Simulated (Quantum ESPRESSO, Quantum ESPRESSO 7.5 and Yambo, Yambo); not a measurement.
# TlBr (Pm-3m): G0W0 on several meshes in Yambo

Aim: the GW shift of TlBr (Pm-3m) against the k mesh.

Calculated with Quantum ESPRESSO 7.5 and Yambo 5.3.0; PBE and many-body steps on it, plane waves.

## (1) Starting point

The structure is cubic, space group Pm-3m (No. 221). The conventional cell has a = 3.980 Å, b = 3.980 Å, c = 3.980 Å, α = 90.00°, β = 90.00°, γ = 90.00°. Tl has 8 Br at 3.45 Å nearest. Nearest to Br lie 8 Tl at 3.45 Å. Farther neighbours and most contacts between anions are not listed.

Coordinates:

```cif
data_structure
_symmetry_space_group_name_H-M 'P 1'
_symmetry_Int_Tables_number 1
_cell_length_a 3.9800
_cell_length_b 3.9800
_cell_length_c 3.9800
_cell_angle_alpha 90.000
_cell_angle_beta 90.000
_cell_angle_gamma 90.000
_cell_volume 63.04
loop_
_atom_site_label
_atom_site_type_symbol
_atom_site_fract_x
_atom_site_fract_y
_atom_site_fract_z
_atom_site_occupancy
Tl1 Tl 0.00000 0.00000 0.00000 1
Br2 Br 0.50000 0.50000 0.50000 1
```

The cell and positions come from the Crystallography Open Database and are kept as given unless a step says otherwise. Spin-orbit coupling is left out unless a step names it.

## (2) Empty states on the mesh, 4×4×4 mesh, 423 bands

This step: Quantum ESPRESSO 7.5; DFT, PBE, plane waves, norm-conserving pseudopotentials.

The sums over transitions need many empty states on a uniform mesh; this step solves for them.

Contents of pw.in:

```
&control
  calculation = 'nscf'
  prefix = 'x'
  outdir = 'o'
  pseudo_dir = 'pseudo'
/
&system
  ibrav = 0
  nat = 2
  ntyp = 2
  ecutwfc = 76.0
  nbnd = 423
  force_symmorphic = .true.
/
&electrons
  conv_thr = 1e-9
  electron_maxstep = 80
  diago_full_acc = .true.
  diago_thr_init = 5e-6
/
ATOMIC_SPECIES
  Tl 204.38 Tl.upf
  Br 79.904 Br.upf
CELL_PARAMETERS angstrom
  3.9800000000 0.0000000000 0.0000000000
  0.0000000000 3.9800000000 0.0000000000
  0.0000000000 0.0000000000 3.9800000000
ATOMIC_POSITIONS crystal
  Tl 0.0000000000 0.0000000000 0.0000000000
  Br 0.5000000000 0.5000000000 0.5000000000
K_POINTS automatic
  4 4 4 0 0 0
```

On the command line:

```console
> OMP_NUM_THREADS=1 mpirun -n 8 pw.x -nk 4 -in pw.in > pw.out
```

The program printed:

```text
Program PWSCF v.7.5 starts

     This program is part of the open-source Quantum ESPRESSO suite
     for quantum simulation of materials; please cite
         "P. Giannozzi et al., J. Phys.:Condens. Matter 21 395502 (2009);
         "P. Giannozzi et al., J. Phys.:Condens. Matter 29 465901 (2017);
         "P. Giannozzi et al., J. Chem. Phys. 152 154105 (2020);
     in publications or presentations arising from this work. More details at

     Atomic positions and unit cell read from directory:
     o/x.save/

     Message from routine setup:
[...]
55.0355  55.1571  55.4642  56.1786  57.0943  57.7847  57.7847  59.0176
     [... 41 further rows ...]
   193.3778 193.5840 194.0394 194.0394 194.0835 194.0835 195.1928 198.3277
   198.3277 198.4755 198.4755 198.5277 198.8349 198.9531 200.5303

          k = 0.0000 0.2500 0.2500 (  4741 PWs)   bands (ev):

     [... further k-points ...]

     highest occupied, lowest unoccupied level (ev):     7.5293    9.3938

     XML data file, pseudopotentials, collected wavefunctions

=------------------------------------------------------------------------------=
   JOB DONE.
=------------------------------------------------------------------------------=
```

Elapsed: 58 s, on 8 MPI ranks of Arm Neoverse V2, shared host; peak memory 1.2 GiB.

Numbers from this step:

```
gap                                                           : 1.864 eV
k of the valence top                                          : 0, 0, -0.5
k of the conduction bottom                                    : 0, 0, -0.5
least direct gap                                              : 1.864 eV
k points computed                                             : 10
lowest point of the top converged band, above the valence top : 189.0483 eV
```

On this mesh the gap is 1.864 eV.

The density comes from a self-consistent run that is not shown.

## (3) Conversion and set-up

This step: Yambo 5.3.0; conversion and set-up on PBE, plane waves, norm-conserving pseudopotentials.

The states are converted to the many-body program's format and the q mesh is built.

On the command line:

```console
> (cd o/x.save; p2y > p2y.log; mv SAVE ../..); yambo > setup.log
```

The program printed:

```text
 Yambo, version 5.3.0

 [02] CORE Variables Setup
 =========================

  [02.01] Unit cells
  ==================

  Cell kind             :  CUB
  Atoms in the cell     :  Tl  Br
  number of Tl atoms    :  1
  number of Br atoms    :  1

  List of atomic masses
  Mass of Tl    :  204.3800
  Mass of Br    :  79.90400

  List of atomic coordinates    : [cc]
  Tl1       :  0.000000  0.000000  0.000000  order 1
  Br1       :  3.760555  3.760555  3.760555  order 2

  Alat factors          :  7.521110  7.521110  7.521110 [a.u.]
  Direct lattice volume :  425.4473 [a.u.]
[...]
IBZ Q-points                                      :  10
 BZ  Q-points                                      :   64

 K/Q-points units:
 rlu = crystal or reduced units; cc = cartesian coordinates; iku = interal k-units

 Q [ 1]         [rlu]:  0.000000  0.000000  0.000000
 Q [ 2]         [rlu]:  0.000000  0.000000  0.250000
 Q [ 3]         [rlu]:  0.000000  0.000000 -0.500000
[...]
Q [ 8]         [rlu]:  0.250000  0.250000 -0.500000
 Q [ 9]         [rlu]:  0.250000 -0.500000 -0.500000
 Q [10]         [rlu]: -0.500000 -0.500000 -0.500000

  [03.01] X indexes
  =================

   [03.01.01] Sigma indexes
   ========================

 [06] Game Over & Game summary
```

## (4) 4×4×4

G0W0 replaces the xc potential by the self-energy, built once from these orbitals. Only a window of levels is corrected, while the sums run over the empty bands that the input names.

This step: G0W0 on PBE, plane waves, norm-conserving pseudopotentials.

Contents of gw2.in:

```
HF_and_locXC
gw0
dyson
ppa
em1d
rim_cut
RandQpts= 1000000
RandGvec= 1 RL
EXXRLvcs= 76 Ry
VXCRLvcs= 304 Ry
Chimod= "HARTREE"
% BndsRnXp
 1 | 184 |
%
NGsBlkXp= 15.5 Ry
% LongDrXp
 1 | 1 | 1 |
%
% GbndRnge
 1 | 184 |
%
DysSolver= "n"
ExtendOut
PPAPntXp= 27.21138 eV
% QPkrange
 3 | 3 | 18 | 21 |
 1 | 1 | 18 | 21 |
%
```

On the command line:

```console
> OMP_NUM_THREADS=1 mpirun -n 8 yambo -F gw2.in -J gw2 -C gw2 > gw2.log
```

The program printed:

```text
 Yambo, version 5.3.0

 [02] CORE Variables Setup
 =========================

  [... cell, symmetries and grids as in the set-up ...]

  [02.05] Energies & Occupations
  ==============================

  [X] === General ===
  [X] Electronic Temperature                        :  0.000000  0.000000 [eV K]
  [X] Bosonic    Temperature                        :  0.000000  0.000000 [eV K]
  [X] Finite Temperature mode                       : no
  [X] El. density                                   :  0.60275E+24 [cm-3]
  [X] Fermi Level                                   :  7.529347 [eV]

  [X] === Gaps and Widths ===
  [X] Conduction Band Min                           :  1.864470 [eV]
  [X] Valence Band Max                              :  0.000000 [eV]
  [X] Filled Bands                                  :  19
  [X] Empty Bands                                   :    20   423
  [X] Direct Gap                                    :  1.864470 [eV]
  [X] Direct Gap localized at k                     :  3
  [X] Indirect Gap                                  :  1.864470 [eV]
  [X] Indirect Gap between kpts                     :  3  3
  [X] Last valence band width                       :  1.916832 [eV]
  [X] 1st conduction band width                     :  5.155642 [eV]

 [03] Transferred momenta grid and indexing
 ==========================================

 IBZ Q-points                                      :  10
 BZ  Q-points                                      :   64

 K/Q-points units:
 rlu = crystal or reduced units; cc = cartesian coordinates; iku = interal k-units

 Q [ 1]         [rlu]:  0.000000  0.000000  0.000000
 Q [ 2]         [rlu]:  0.000000  0.000000  0.250000
 Q [ 3]         [rlu]:  0.000000  0.000000 -0.500000
 Q [ 4]         [rlu]:  0.000000  0.250000  0.250000
 Q [ 5]         [rlu]:  0.000000  0.250000 -0.500000
 Q [ 6]         [rlu]:  0.000000 -0.500000 -0.500000
 Q [ 7]         [rlu]:  0.250000  0.250000  0.250000
 Q [ 8]         [rlu]:  0.250000  0.250000 -0.500000
 Q [ 9]         [rlu]:  0.250000 -0.500000 -0.500000
 Q [10]         [rlu]: -0.500000 -0.500000 -0.500000

 [04] Coloumb potential Random Integration (RIM)
 ===============================================

  [04.01] RIM initialization
  ==========================

  * Diagonal components only detected *

  8 x (sBL volume)        :  0.072879 [a.u.]
  sBZ random points       :  1000000
  Points outside the sBZ  :   7992674
  RL volume               :  0.583034 [a.u.]
  Integrated volume       :  0.583568 [a.u.]

  [04.02] RIM integrals
  =====================

  Gamma point sphere radius             :  0.075768 [a.u.]
  Points outside the sphere             :   799758
  [Int_sBZ(q=0) 1/q^2]*(Vol_sBZ)^(-1/3) =:  7.677921
                                 should be <:  7.795600

  Summary of Coulomb integrals for non-metallic bands |Q|[au] RIM/Bare

  Q [1] 0.100000E-4 0.984904 * Q [2] 0.208852 1.050352
  Q [4] 0.295361 1.048056 * Q [7] 0.361742 1.034451
  Q [3] 0.417703 1.019613 * Q [5] 0.467007 1.017752
  Q [8] 0.511580 1.015471 * Q [6] 0.590722 1.012155
  Q [9] 0.626555 1.010963 * Q [10] 0.723483 1.008585

 [WARNING] [Xp] User bands 1-184 break level degeneracy

 [05] Dipoles
 ============

  [05.01] Setup: observables and procedures
  =========================================

 [06] Dynamic Dielectric Matrix (PPA)
 ====================================

 [SLK-Inversion]  Pools        :  2
 [SLK-Inversion]  BLACS grid   :  2  2

 [WR./gw2//ndb.pp]---------------------------------------------------------------
  Brillouin Zone Q/K grids (IBZ/BZ)                :   10   64   10   64
  RL vectors                                       :   6031 [WF]
  Coulomb cutoff potential                         : none
  Electronic Temperature                           :  0.000000 [K]
  Bosonic    Temperature                           :  0.000000 [K]
  PPA    diel. fun.  energies                      : Perdew, Burke & Ernzerhof(X)+Perdew, Burke & Ernzerhof(C)
  wavefunctions                                    : Perdew, Burke & Ernzerhof(X)+Perdew, Burke & Ernzerhof(C)
  Global Gauge                                     : length
  X matrix size                                    :   485
  X band range                                     :    1  184
  X e/h energy range                               : -1.000000 -1.000000 [eV]
  X Time ordering                                  : R
  X Hxc Kernel                                     : HARTREE
  X Drude frequency                                :  0.000000  0.000000
  X poles                                          :  100.0000 [o/o]
  RL vectors in the sum                            :   6031
  [r,Vnl] included                                 : yes
  Field direction                                  :  0.577350E-5  0.577350E-5  0.577350E-5
  BZ energy Double Grid                            : no
  BZ energy DbGd points                            : 0
  BZ Q point size factor                           : -1.000000
  X Optical Averaged directions                    : none

 [07] Local Exchange-Correlation + Non-Local Fock
 ================================================

 [VXC] Plane waves :   38089
 [EXS] Plane waves :   4801

 QP @ state[ 1 ] K range:  1  1
 QP @ state[ 1 ] b range:  18  21
 QP @ state[ 2 ] K range:  3  3
 QP @ state[ 2 ] b range:  18  21

 [xc] Functional : Perdew, Burke & Ernzerhof(X)+Perdew, Burke & Ernzerhof(C)
 [xc] LIBXC used to calculate xc functional
  PP Number of Atomic Species                      :  2
  NLCC RL compoments                               :   38089
  PP Number of Atomic Species                      :  2
  NLCC RL compoments                               :   38089

 [xc] E_xc :  -27.31938 [Ha]
      E_xc :  -54.63876 [Ry]

  Local XC kind (lXC) : Perdew, Burke & Ernzerhof(X)+Perdew, Burke & Ernzerhof(C)
  Non-Local XC kind (nlXC) : Hartree-Fock

  Corrections @ K [1] :  [eV]
 <18|nlXC|18> = -18.77180  0.46180E-17 <18|lXC|18> = -13.88547  0.23602E-16
 <19|nlXC|19> = -18.77189 -0.12616E-16 <19|lXC|19> = -13.88547  0.47204E-16
 <20|nlXC|20> = -4.239407 -0.71376E-18 <20|lXC|20> = -8.545528  0.000000
 <21|nlXC|21> = -4.239407  0.17141E-17 <21|lXC|21> = -8.545528  0.28323E-15

  Corrections @ K [3] :  [eV]
 <18|nlXC|18> = -19.69449 -0.46031E-17 <18|lXC|18> = -14.77905  0.37763E-15
 <19|nlXC|19> = -18.25607  0.29624E-17 <19|lXC|19> = -14.94127  0.14161E-15
 <20|nlXC|20> = -6.219972 -0.30024E-17 <20|lXC|20> = -9.447301 -0.94408E-16
 <21|nlXC|21> = -5.552751  0.30155E-18 <21|lXC|21> = -10.01644  0.94408E-16

 [08] Dyson equation: Newton solver
 ==================================

  [08.01] G0W0 (W PPA)
  ====================

  [  GW  ] Bands range     :    1  184
  [GW/PPA] G damping       :  0.100000 [eV]

  QP @ state[ 1 ] K range:  1  1
  QP @ state[ 1 ] b range:  18  21
  QP @ state[ 2 ] K range:  3  3
  QP @ state[ 2 ] b range:  18  21

   Sc/G bands                                       :    1  184
   Sc/G damping                                     :  0.100000 ev
   Sc bands terminator                              : no
   Sx RL components                                 :   4801

   QP @ state[ 1 ] K range                          :  1  1
   QP @ state[ 1 ] b range                          :  18  21
   QP @ state[ 2 ] K range                          :  3  3
   QP @ state[ 2 ] b range                          :  18  21
   GF energies kind                                 : Perdew, Burke & Ernzerhof(X)+Perdew, Burke & Ernzerhof(C)
   GF WF`s kind                                     : Perdew, Burke & Ernzerhof(X)+Perdew, Burke & Ernzerhof(C)
   Xs energies kind                                 : Perdew, Burke & Ernzerhof(X)+Perdew, Burke & Ernzerhof(C)
   Xs WF`s kind                                     : Perdew, Burke & Ernzerhof(X)+Perdew, Burke & Ernzerhof(C)

 [11] Game Over & Game summary
```

This step gave:

```yaml
g0w0_gap_on_the_points_computed: 3.472 eV
starting_gap_on_the_mesh: 1.864 eV
k_of_the_valence_top: 0, 0, -0.5
k_of_the_conduction_bottom: 0, 0, -0.5
least_direct_g0w0_gap_on_the_computed_points: 3.472 eV
z_at_the_valence_top: 0.8086
z_at_the_conduction_bottom: 0.8330
```

The gap on the mesh goes from 1.86 eV to 3.47 eV, a correction of +1.61 eV.

## (5) Empty states on the mesh, 2×2×2 mesh, 184 bands

This step: Quantum ESPRESSO 7.5; DFT, PBE, plane waves, norm-conserving pseudopotentials.

Edit pw.in of step 2 so:

```diff
@@ -11,3 +11,3 @@
   ecutwfc = 76.0
-  nbnd = 423
+  nbnd = 184
   force_symmorphic = .true.
@@ -31,2 +31,2 @@
 K_POINTS automatic
-  4 4 4 0 0 0
+  2 2 2 0 0 0
```

On the command line:

```console
> OMP_NUM_THREADS=1 mpirun -n 8 pw.x -nk 4 -in pw.in > pw.out
```

The program printed:

```text
[banner, memory and clock lines left out]
Program PWSCF v.7.5 starts

     Atomic positions and unit cell read from directory:
     o/x.save/

     Message from routine setup:
     using ibrav=0 with symmetry is DISCOURAGED, use correct ibrav instead

     bravais-lattice index     =            0
     lattice parameter (alat)  =       7.5211  a.u.
     unit-cell volume          =     425.4473 (a.u.)^3
     number of atoms/cell      =            2
     number of atomic types    =            2
     number of electrons       =        38.00
[...]
[... 11 further rows ...]
[...]
k = 0.0000 0.0000-0.5000 (  4748 PWs)   bands (ev):

[...]
[... 11 further rows ...]
[...]
k = 0.0000-0.5000-0.5000 (  4780 PWs)   bands (ev):

[...]
[... 11 further rows ...]
   104.3849 104.3849 104.3969 104.5508 104.5508 107.1536 107.3172 107.7422
   108.5276 108.5276 109.2134 109.7305 109.8983 111.0769 111.0769 111.7840

          k =-0.5000-0.5000-0.5000 (  4776 PWs)   bands (ev):

     highest occupied, lowest unoccupied level (ev):     7.5293    9.3938

     XML data file, pseudopotentials, collected wavefunctions
```

It took 5.2 s on 8 MPI ranks; peak memory 0.69 GiB.

Numbers from this step:

| Item | Value |
| --- | --- |
| gap | 1.864 eV |
| k of the valence top | 0, 0, -0.5 |
| k of the conduction bottom | 0, 0, -0.5 |
| least direct gap | 1.864 eV |
| k points computed | 4 |
| lowest point of the top converged band, above the valence top | 101.0209 eV |

On this mesh the gap is 1.864 eV.

[end of part 1 of 2]

[Paths, hosts, dates, memory and timing lines, banners, echoed tables and standing remarks are left out of the program output.]

[Logs are printed without paths, hosts, clocks, repeated set-up lines and the standing remarks that a program may print on its own settings, such as how far it seeks lower states.]

[Runs of the session that timed out or met a known fault of the program may be left out.]

[Hosts, paths, dates, database ids (printed as entryN), source tags and the programs' standing remarks are cut or masked in the printed files.]
